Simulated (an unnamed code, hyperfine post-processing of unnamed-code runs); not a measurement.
**Fermi-contact shifts in LiMnO2**

How far does Mn shift the 7Li and 17O resonances of LiMnO2 at 298 K?

Program: the unnamed code. Level of theory: DFT, PBEsol+U, plane-wave PAW, default files (PAW set soft_2), collinear spin, scalar-relativistic. Results are calculated unless marked as measured.

## (1) The starting structure

Symmetry: C2/m, No. 12, monoclinic system. Conventional cell: a = 5.441 Å, b = 2.810 Å, c = 5.358 Å, α = 90.00°, β = 116.23°, γ = 90.00°. Nearest to Mn lie 6 O at 1.93 to 2.32 Å. Nearest to O lie 3 Mn at 1.93 to 2.32 Å and 3 Li at 2.08 to 2.27 Å. Li has 6 O at 2.08 to 2.27 Å nearest. Farther neighbours and most contacts between anions are not listed.

The cell is a computed entry of the Materials Project; it need not be the form that is stable at ambient conditions. The run's cell holds 8 atoms, a multiple of the primitive cell, so that one ion can be reversed against another. The atoms were relaxed beforehand at this level of theory at fixed cell, with all moments parallel.

## (2) Saturated spin state

The hyperfine field is read from the state with all Mn moments parallel, which stands for the saturated paramagnet. A Hubbard U holds the open shell closer to the ion than the plain functional does, which changes how much spin reaches the ligands.

Contents of input.yaml:

```yaml
crystal:
  lattice:
    - [0.0, -5.61974898, 0.0]
    - [-2.72037065, -1.40493724, 0.0]
    - [-0.35268205, -1.40493724, -4.80625565]
  atoms:
    - { symbol: Mn, position: [0.0, 0.0, 0.0], spin: 4.0 }
    - { symbol: Mn, position: [0.5, 0.0, 0.0], spin: 4.0 }
    - { symbol: O, position: [0.1360459826, 0.2218582596, 0.2339608133] }
    - { symbol: O, position: [0.6360459826, 0.2218582596, 0.2339608133] }
    - { symbol: O, position: [0.3639540174, 0.7781417404, 0.7660391867] }
    - { symbol: O, position: [0.8639540174, 0.7781417404, 0.7660391867] }
    - { symbol: Li, position: [0.25, 0.5, 0.5] }
    - { symbol: Li, position: [0.75, 0.5, 0.5] }
magnetization:
  spin_polarized: true
kpoints:
  mp_grid: { grid: [5, 9, 5] }
scf:
  lower_state_search: "off"
  occupations: { method: fermi_dirac, width: 0.02 }
hamiltonian:
  xc: pbesol
  hubbard: [{ species: Mn, l: d, u_eff: 3.9 }]
output:
  efg:
    contact_densities: true
    quadrupole_moments_barn: { Mn: 0.33, O: -0.02558, Li: -0.0401 }
  forces: false
  write_density: true
  write_potential: true
  elf: true
  volumetric_format: npy
```

The run is started by

```
$ dft run input.yaml --threads 4 --pin off --max-ram 8192MiB --backend cpu --events-out ev --progress --plain --runs-dir out
```

Numbers of over 12 decimals in the logs are rounded to 6 here.

The log of the run:

```text
[a pick of lines, long numbers rounded; other set-up, energy and force rows are left out]
Functional definition: PBEsol
Crystal: 8 atoms, lattice volume = 73.477 Å³
Basis set: ecut = 420 eV, 1433 PW (Γ)
Symmetry: 4 space group operations
Magnetic group: BNS 12.58 (UNI 65), of the structure as read, at distance tolerance 4.2e-5 Å
k-points: 113 of 225
Functional: x = pbesol(κ = 0.804, μ = 0.123457), c = pbesol(β = 0.046)
SCF iter   1: F=—  HF=-10391.937212 eV  |F-HF|=—  |Δ(HF+E_count)|=         —  Δρ=1.30e-1 (↑1.30e-1 ↓9.78e-2)  dr2=3.45e1  dr2_m=6.53e-1  M=7.962 μB ∫|m|=8.179 μB  β_m=0.30  ethr=3.10e-3  ⟨swp⟩=5.9  Hψ=33666  notcnv=0
preconditioner: auto → Kerker (q_TF=auto, 2.638 Å⁻¹)  [metal: Δε(μ)=0.005 eV  Ē_g=12.402 eV  σ=0.020 eV  W_gap=0.06  n_scr=26 (ndim 8)  ℏωp=27.4 eV  f_vac=0.000  D(μ)=2.59/eV (n_scr^D=14)]
SCF iter   2: F=—  HF=-10387.253205 eV  |F-HF|=—  |Δ(HF+E_count)|=    4.68e0  Δρ=4.66e-2 (↑4.66e-2 ↓2.23e-2)  dr2=1.35e0  dr2_m=5.53e-1  M=8.000 μB ∫|m|=8.532 μB  β_m=0.30  ethr=3.10e-3  ⟨swp⟩=3.1  Hψ=21630  notcnv=0  defer=891
preconditioner: auto → Resta (q_TF=auto, 2.638 Å⁻¹)  ε∞=5.4  [insulator: Δε(μ)=0.311 eV  Ē_g=13.001 eV  σ=0.020 eV  W_gap=1.00  n_scr=26 (ndim 8)  ℏωp=27.4 eV  f_vac=0.000  D(μ)=0.00/eV (n_scr^D=0)  ε∞_Penn≈5.4]
SCF iter   3: F=—  HF=-10387.452900 eV  |F-HF|=—  |Δ(HF+E_count)|=   2.00e-1  Δρ=3.06e-2 (↑3.06e-2 ↓1.89e-2)  dr2=5.35e-1  dr2_m=2.56e-1  M=8.000 μB ∫|m|=8.492 μB  β_m=0.65  ethr=2.25e-3  ⟨swp⟩=2.0  Hψ=11325  notcnv=0  defer=901
SCF iter   4: F=—  HF=-10388.051740 eV  |F-HF|=—  |Δ(HF+E_count)|=   5.99e-1  Δρ=1.10e-2 (↑1.04e-2 ↓1.10e-2)  dr2=2.21e-1  dr2_m=8.47e-3  M=8.000 μB ∫|m|=8.371 μB  β_m=0.59  ethr=8.92e-4  ⟨swp⟩=3.0  Hψ=18528  notcnv=0  defer=912
SCF iter   5: F=—  HF=-10388.030381 eV  |F-HF|=—  |Δ(HF+E_count)|=   2.14e-2  Δρ=8.18e-3 (↑8.18e-3 ↓2.42e-3)  dr2=5.37e-2  dr2_m=9.34e-3  M=8.000 μB ∫|m|=8.324 μB  β_m=0.74  ethr=3.69e-4  ⟨swp⟩=3.1  Hψ=18306  notcnv=0  defer=935
SCF iter   6: F=—  HF=-10388.038051 eV  |F-HF|=—  |Δ(HF+E_count)|=   7.67e-3  Δρ=3.20e-3 (↑3.20e-3 ↓1.51e-3)  dr2=5.06e-3  dr2_m=2.19e-3  M=8.000 μB ∫|m|=8.279 μB  β_m=0.79  ethr=8.96e-5  ⟨swp⟩=2.1  Hψ=11759  notcnv=0  defer=936
SCF iter   7: F=—  HF=-10388.039510 eV  |F-HF|=—  |Δ(HF+E_count)|=   1.46e-3  Δρ=5.47e-4 (↑5.23e-4 ↓5.47e-4)  dr2=1.51e-4  dr2_m=1.61e-4  M=8.000 μB ∫|m|=8.259 μB  β_m=0.88  ethr=8.43e-6  ⟨swp⟩=2.1  Hψ=16839  notcnv=0  defer=936
SCF iter   8: F=—  HF=-10388.039746 eV  |F-HF|=—  |Δ(HF+E_count)|=   2.36e-4  Δρ=1.63e-4 (↑1.43e-4 ↓1.63e-4)  dr2=8.00e-6  dr2_m=1.26e-5  M=8.000 μB ∫|m|=8.249 μB  β_m=0.91  ethr=2.52e-7  ⟨swp⟩=2.2  Hψ=13315  notcnv=0  defer=936
SCF iter   9: F=—  HF=-10388.039767 eV  |F-HF|=—  |Δ(HF+E_count)|=   2.07e-5  Δρ=5.27e-5 (↑5.27e-5 ↓1.72e-5)  dr2=1.72e-6  dr2_m=4.41e-7  M=8.000 μB ∫|m|=8.246 μB  β_m=0.95  ethr=1.33e-8  ⟨swp⟩=2.0  Hψ=14042  notcnv=0  defer=936
iter 10 met the thresholds in force, and the SCF goes on: an eigenvalue changes by 0.18 meV, over its tolerance of 0.07 meV (output.eigenvalues, Limitations)
SCF iter  10: F=-10388.039767 eV  HF=-10388.039767 eV  |F-HF|=5.42e-9  |Δ(HF+E_count)|=   2.10e-7  Δρ=4.60e-6 (↑4.60e-6 ↓4.21e-6)  dr2=2.61e-8  dr2_m=6.15e-9  M=8.000 μB ∫|m|=8.246 μB  β_m=0.98  ethr=1.67e-10  ⟨swp⟩=8.9  Hψ=39979  notcnv=0
SCF iter  11: F=-10388.039767 eV  HF=-10388.039767 eV  |F-HF|=2.42e-10  |Δ(HF+E_count)|=   1.30e-8  Δρ=8.22e-7 (↑8.22e-7 ↓5.49e-7)  dr2=6.79e-10  dr2_m=5.83e-11  M=8.000 μB ∫|m|=8.246 μB  ethr=4.35e-11  ⟨swp⟩=1.0  Hψ=25481  notcnv=0
SCF 1 converged in 11 iterations: F = -10388.039767 eV  dr2 = 6.79e-10
SCF converged after 11 iterations
an eigenvalue changed by more than its tolerance at an iteration that met the thresholds in force, so the SCF went on 1 time: the last check found none over its tolerance
Magnetization: 8.0000 μB (34.0000 up, 26.0000 down)
Absolute magnetization: 8.2629 μB (∫|ρ↑−ρ↓|, with the PAW one-centre terms)
Per-site moments (μB) at R_I (Å): [(3.310236, 0.794418), (3.310236, 0.794418), (0.037118, 0.794418), (0.037118, 0.794418), (0.037118, 0.794418), (0.037118, 0.794418), (-0.000214056, 0.858565), (-0.000214056, 0.858565)]
Free energy (F): -10388.039767 eV
Fermi energy:    9.864015 eV
--- PAW observables at the nuclei: V_zz in 10²¹ V/m², potentials from the cell's mean, atoms counted from 1 ---
  atom   1  Mn V_zz =    -1.340595   η = 0.5242   by run symmetry: allowed   C_q = -10.6971 MHz
            electrostatic potential = -3027.476305 V   contact ρ = 87590.286048 e/Å³   contact ρ_s (e/Å³): all electrons -1.444856, valence +6.916179
  atom   2  Mn V_zz =    -1.340595   η = 0.5242   by run symmetry: allowed   C_q = -10.6971 MHz
            electrostatic potential = -3027.476305 V   contact ρ = 87590.286048 e/Å³   contact ρ_s (e/Å³): all electrons -1.444856, valence +6.916179
  atom   3  O  V_zz =    -3.291461   η = 0.3335   by run symmetry: allowed   C_q = +2.0358 MHz
            electrostatic potential = -623.422096 V   contact ρ = 2143.308319 e/Å³   contact ρ_s (e/Å³): all electrons +0.489491, valence +0.548712
  atom   4  O  V_zz =    -3.291461   η = 0.3335   by run symmetry: allowed   C_q = +2.0358 MHz
            electrostatic potential = -623.422096 V   contact ρ = 2143.308319 e/Å³   contact ρ_s (e/Å³): all electrons +0.489491, valence +0.548712
  atom   5  O  V_zz =    -3.291461   η = 0.3335   by run symmetry: allowed   C_q = +2.0358 MHz
            electrostatic potential = -623.422096 V   contact ρ = 2143.308319 e/Å³   contact ρ_s (e/Å³): all electrons +0.489491, valence +0.548712
  atom   6  O  V_zz =    -3.291461   η = 0.3335   by run symmetry: allowed   C_q = +2.0358 MHz
            electrostatic potential = -623.422096 V   contact ρ = 2143.308319 e/Å³   contact ρ_s (e/Å³): all electrons +0.489491, valence +0.548712
  atom   7  Li V_zz =    +0.068853   η = 0.2079   by run symmetry: allowed   C_q = -0.0668 MHz
            electrostatic potential = -171.625304 V   contact ρ = 92.937786 e/Å³   contact ρ_s (e/Å³): all electrons +0.013796, valence +0.013369
  atom   8  Li V_zz =    +0.068853   η = 0.2079   by run symmetry: allowed   C_q = -0.0668 MHz
            electrostatic potential = -171.625304 V   contact ρ = 92.937786 e/Å³   contact ρ_s (e/Å³): all electrons +0.013796, valence +0.013369
--- Band table (eV; the first three rows and the last of 226) ---
  k-point 0 ↑: bands = ["-72.1847", "-72.1702", "-41.1709", "-41.0957", "-41.0802", "-41.0330", "-40.8560", "-40.8439", "-34.2239", "-34.1951", "-9.7172", "-8.4581", "-8.2592", "-8.2155", "1.7354", "1.8883", "2.8401", "2.8939", "3.9038", "3.9558", "4.5736", "4.8427", "4.9915", "5.2939", "5.4311", "5.8920", "6.6085", "6.7327", "6.7896", "7.5014", "7.5236", "7.6177", "8.8498", "9.0911", "10.8326", "11.4452", "13.8938", "15.7465", "17.8362", "18.5563", "20.8353", "20.8944"]
  k-point 1 ↑: bands = ["-72.1845", "-72.1702", "-41.1709", "-41.0958", "-41.0801", "-41.0330", "-40.8560", "-40.8439", "-34.2235", "-34.1955", "-9.6644", "-8.4345", "-8.3390", "-8.2383", "1.8640", "1.9137", "2.8535", "2.9529", "3.9084", "3.9614", "4.5173", "4.8533", "4.9965", "5.3429", "5.4357", "5.8375", "6.5179", "6.5286", "6.7895", "7.3753", "7.4825", "7.5296", "8.9688", "9.1473", "11.0078", "11.4458", "14.2631", "15.9329", "16.8140", "19.3373", "20.7922", "20.8192"]
  k-point 2 ↑: bands = ["-72.1843", "-72.1701", "-41.1709", "-41.0959", "-41.0801", "-41.0330", "-40.8560", "-40.8439", "-34.2229", "-34.1961", "-9.5641", "-8.4824", "-8.3732", "-8.2983", "1.8255", "2.2354", "2.8902", "3.0703", "3.9157", "3.9298", "4.4621", "4.8863", "5.0051", "5.3820", "5.4414", "5.7464", "6.0584", "6.5199", "6.6804", "7.1911", "7.4513", "7.4539", "9.1568", "9.2212", "11.3257", "11.4468", "14.9125", "15.8748", "16.2111", "19.7026", "20.6626", "20.9981"]
  k-point 112 ↓: bands = ["-67.9887", "-67.9860", "-37.2459", "-37.2058", "-37.1918", "-37.1860", "-36.3272", "-36.3127", "-34.2085", "-34.2056", "-8.8411", "-8.8381", "-8.1765", "-8.0971", "4.3042", "4.4698", "4.7356", "4.7655", "5.0654", "5.2605", "5.8420", "6.3570", "6.6621", "6.8665", "7.2146", "7.2926", "12.2890", "12.3255", "12.6035", "12.6195", "12.8077", "12.8512", "12.9237", "13.1815", "13.4803", "13.5246", "16.9428", "17.5562", "18.4554", "18.9810", "21.5495", "21.6893"]
Occupation matrices written to <dir>
```

Run time: 14 s. Hardware: 4 threads of Arm Neoverse V2, shared host; peak memory 0.89 GiB.

The cell holds 8.00 μB on 2 Mn, so S = 2.00. The contact field is B = (2μ₀/3) μB ρ_s, 7.769 T for 1 e/Å³, and A_iso = γB/(2πS) sums over all ions. The valence part leaves out the polarisation of the shells that the files keep in the core (H has none; for Li and Na most or all inner electrons count as valence):

```tsv
site	atom	atoms in cell	links to Mn	field (T)	valence part (T)	A_iso (MHz)
Li	7	2	12 Mn through links of 87 to 92° (12) and 175° (6)	0.107	0.104	0.887
O	3	4	bonded to 3 Mn at 1.93 to 2.32 Å	3.80	4.26	-11.0
```

Spin density in the ac plane at fractional y = 0.000, with atoms of Mn within 0.2 Å of it.

Ten even steps from '0' (0.0 e/Å³) to '9' (6.4 e/Å³), each cell a mean:
```
7300000373000003
1100000011000000
0000000000000000
0000000000000000
0000000000000000
0000000000000000
0000000000000000
0000000000000000
0000000000000000
0000000000000000
0000000000000000
0000000000000000
3000000330000003
9300001793000017
```
Columns run along a (5.6 Å), rows up along c (5.0 Å). Atoms in or near the plane, at fractional coordinates: Mn at (0.00, 0.00), Mn at (0.50, 0.00).

## (3) One ion reversed at a time

Above the ordering point the moments are not free: their couplings set the Weiss constant, which scales every shift. Reversing one ion measures these couplings, and shows at once how much of each shift that ion sends.

Edit input.yaml of step 2 so:

```diff
@@ -6,4 +6,4 @@
   atoms:
-    - { symbol: Mn, position: [0.0, 0.0, 0.0], spin: 4.0 }
-    - { symbol: Mn, position: [0.5, 0.0, 0.0], spin: 4.0 }
+    - { symbol: Mn, position: [0.0, 0.0, 0.0], spin: -3.3 }
+    - { symbol: Mn, position: [0.5, 0.0, 0.0], spin: 3.3 }
     - { symbol: O, position: [0.1360459826, 0.2218582596, 0.2339608133] }
@@ -29,5 +29 @@
   forces: false
-  write_density: true
-  write_potential: true
-  elf: true
-  volumetric_format: npy
```

The log of the run:

```text
[a pick of lines, long numbers rounded; other set-up, energy and force rows are left out]
[...]
atom   1  Mn V_zz =    -1.384792   η = 0.2224   by run symmetry: allowed   C_q = -11.0498 MHz
[...]
atom   2  Mn V_zz =    -1.384792   η = 0.2224   by run symmetry: allowed   C_q = -11.0498 MHz
[...]
atom   3  O  V_zz =    -2.951990   η = 0.5252   by run symmetry: allowed   C_q = +1.8259 MHz
[...]
atom   4  O  V_zz =    -2.951990   η = 0.5252   by run symmetry: allowed   C_q = +1.8259 MHz
[...]
atom   5  O  V_zz =    -2.951990   η = 0.5252   by run symmetry: allowed   C_q = +1.8259 MHz
[...]
atom   6  O  V_zz =    -2.951990   η = 0.5252   by run symmetry: allowed   C_q = +1.8259 MHz
[...]
atom   7  Li V_zz =    +0.069027   η = 0.2579   by run symmetry: allowed   C_q = -0.0669 MHz
[...]
atom   8  Li V_zz =    +0.069027   η = 0.2579   by run symmetry: allowed   C_q = -0.0669 MHz
[...]
Occupation matrices written to <dir>
```

Wall time 5.9 s (4 threads); peak memory 0.83 GiB; 22 s of CPU time.

The parallel state has -10388.0398 eV at zero smearing. Each flip reverses one ion with all its periodic images. It gives an energy and, by half the change of the contact field, the share of that set of ions in each shift at 298 K (ppm; atoms of one site can get unlike shares):

```tsv
atom reversed	energy (eV)	change (meV)	Li	O
Mn1	-10388.1572	-117.4	242	960 / 16200
```

In mean-field theory Θ = ΔE (S + 1) / (6 S k_B): Θ = -341 K. Couplings between an ion and its own images are missing, and in this cell images lie no farther than 1.2 times the shortest distance between magnetic ions, so couplings that may matter are lost and this Θ is not relied on. Θ = 0 is used for the shifts.

## (4) Cost against result

Spin transfer to the ligands hangs on how far the functional delocalises the open shell, so other levels show how much the fields depend on it.

Contact fields (T) with all moments parallel; times on 4 threads of Arm Neoverse V2, shared host. Each level takes the cutoff that its files ask for.

```tsv
level	moment (μB)	time	Li	O
PBEsol +U Mn 3.9 eV	8.00	14 s	0.107	3.80
PBEsol, all-electron datasets	8.00	47 s	0.207	5.28
PBEsol +U Mn 5 eV	8.00	12 s	0.0818	3.42
```

## (5) Shifts at temperature

The shift is δ = B · g μB (S + 1) / (3 k_B (T − Θ)) with g = 2; at 298 K and Θ = 0 K one tesla gives 4508 ppm. The anisotropy is a sum over point dipoles on the Mn ions, scaled alike; on atoms bound to Mn, spin in their own p shell adds an anisotropy that this leaves out.

```tsv
site	nucleus	δ_iso (ppm)	with the calculated Θ	reduced anisotropy (ppm)	asymmetry
Li	7Li	483	225	3250	0.11
O	17O	17100	8000	-2090	0.44
```

The reduced anisotropy is δ_zz − δ_iso, with zz the principal value farthest from δ_iso. The Weiss constant adds its own doubt: exchange couplings from semilocal functionals with a U can miss even their sign, and a Θ lower by 100 K would lower every shift by 25 %.

7Li MAS at 7.05 T (116.7 MHz), 30 kHz, 298 K; contact and dipolar shift alone, no orbital or quadrupolar part; lines under 1.5 % of the strongest are left out. Lines of the NMR spectrum (strongest = 100):

```tsv
position (ppm)	label	intensity
-1831.1	Li -9	2.5
-1573.9	Li -8	7.9
-1316.8	Li -7	25
-1059.6	Li -6	69
-802.5	Li -5	100
-545.4	Li -4	75
-288.2	Li -3	56
-31.1	Li -2	23
226.1	Li -1	31
483.2	Li centre	36
740.4	Li +1	36
997.5	Li +2	26
1254.7	Li +3	22
1511.8	Li +4	31
1769.0	Li +5	23
2026.1	Li +6	25
2283.2	Li +7	16
2540.4	Li +8	23
2797.5	Li +9	26
3054.7	Li +10	24
3311.8	Li +11	17
3569.0	Li +12	10
3826.1	Li +13	4.6
4083.3	Li +14	1.9
```

## (6) A run that failed

One trial run was spoilt on purpose (a value of the wrong type).

Edit input.yaml of step 3 so:

```diff
@@ -6,4 +6,4 @@
   atoms:
-    - { symbol: Mn, position: [0.0, 0.0, 0.0], spin: -3.3 }
-    - { symbol: Mn, position: [0.5, 0.0, 0.0], spin: 3.3 }
+    - { symbol: Mn, position: [0.0, 0.0, 0.0], spin: 4.0 }
+    - { symbol: Mn, position: [0.5, 0.0, 0.0], spin: 4.0 }
     - { symbol: O, position: [0.1360459826, 0.2218582596, 0.2339608133] }
@@ -15,3 +15,3 @@
 magnetization:
-  spin_polarized: true
+  spin_polarized: "yes please"
 kpoints:
@@ -21,2 +21,3 @@
   occupations: { method: fermi_dirac, width: 0.02 }
+  max_iter: 50
 hamiltonian:
@@ -28,2 +29,2 @@
     quadrupole_moments_barn: { Mn: 0.33, O: -0.02558, Li: -0.0401 }
-  forces: false
+  forces: true
```

The log of the run:

```text
Error: YAML parse error: error: line 16 column 19: invalid boolean (strict mode expects true/false)
  --> <input>:16:19
   |
14 |     - { symbol: Li, position: [0.75, 0.5, 0.5] }
15 | magnetization:
16 |   spin_polarized: "yes please"
   |                   ^ invalid boolean (strict mode expects true/false)
17 | kpoints:
18 |   mp_grid: { grid: [5, 9, 5] }
   |
```

It took 0.02 s on 4 threads; peak memory 0.021 GiB.

The program refused it. It gives no fields.

## (7) Results

```
spin of Mn                                   : 2.00
Weiss constant, mean field (rough, not used) : -341 K
7Li contact shift at 298 K, Θ = 0 K          : 483 ppm
17O contact shift at 298 K, Θ = 0 K          : 17100 ppm
```

What this shows: At 298 K the Mn moments shift 7Li on Li by 483 ppm and 17O on O by 17100 ppm, scaled with a pure Curie law. No measured Weiss constant is at hand, and the one from single flips is too rough to scale with, so the shifts are given for a pure Curie law; the couplings found are strong, so their size is uncertain by a factor of two or more. The calculated Θ of -341 K would multiply them by 0.47. Over the levels shown that keep the moment, the field at Li runs from 0.0818 T (PBEsol +U Mn 5 eV) to 0.207 T (PBEsol, ae). 1 further run of this session (trial settings, or flips that did not finish) is not shown. All this holds only well above the ordering temperature and the strongest exchange, neither of which is computed. The orbital (chemical) shift and the pseudocontact shift from g anisotropy are not included. Couplings this strong may order the moments above this temperature, where no paramagnetic shift is seen. For anions bound to the magnetic ion the point-dipole anisotropy lacks the spin in their own p orbitals, and their lines are broad and relax fast. The dipole sum is for a spherical crystallite; bulk susceptibility, which broadens real lines, and quadrupolar couplings are left out.

[Logs are printed without paths, hosts, clocks, repeated set-up lines and the standing remarks that a program may print on its own settings, such as how far it seeks lower states.]

[Hosts, paths, dates, database ids (printed as entryN), source tags and the programs' standing remarks are cut or masked in the printed files.]
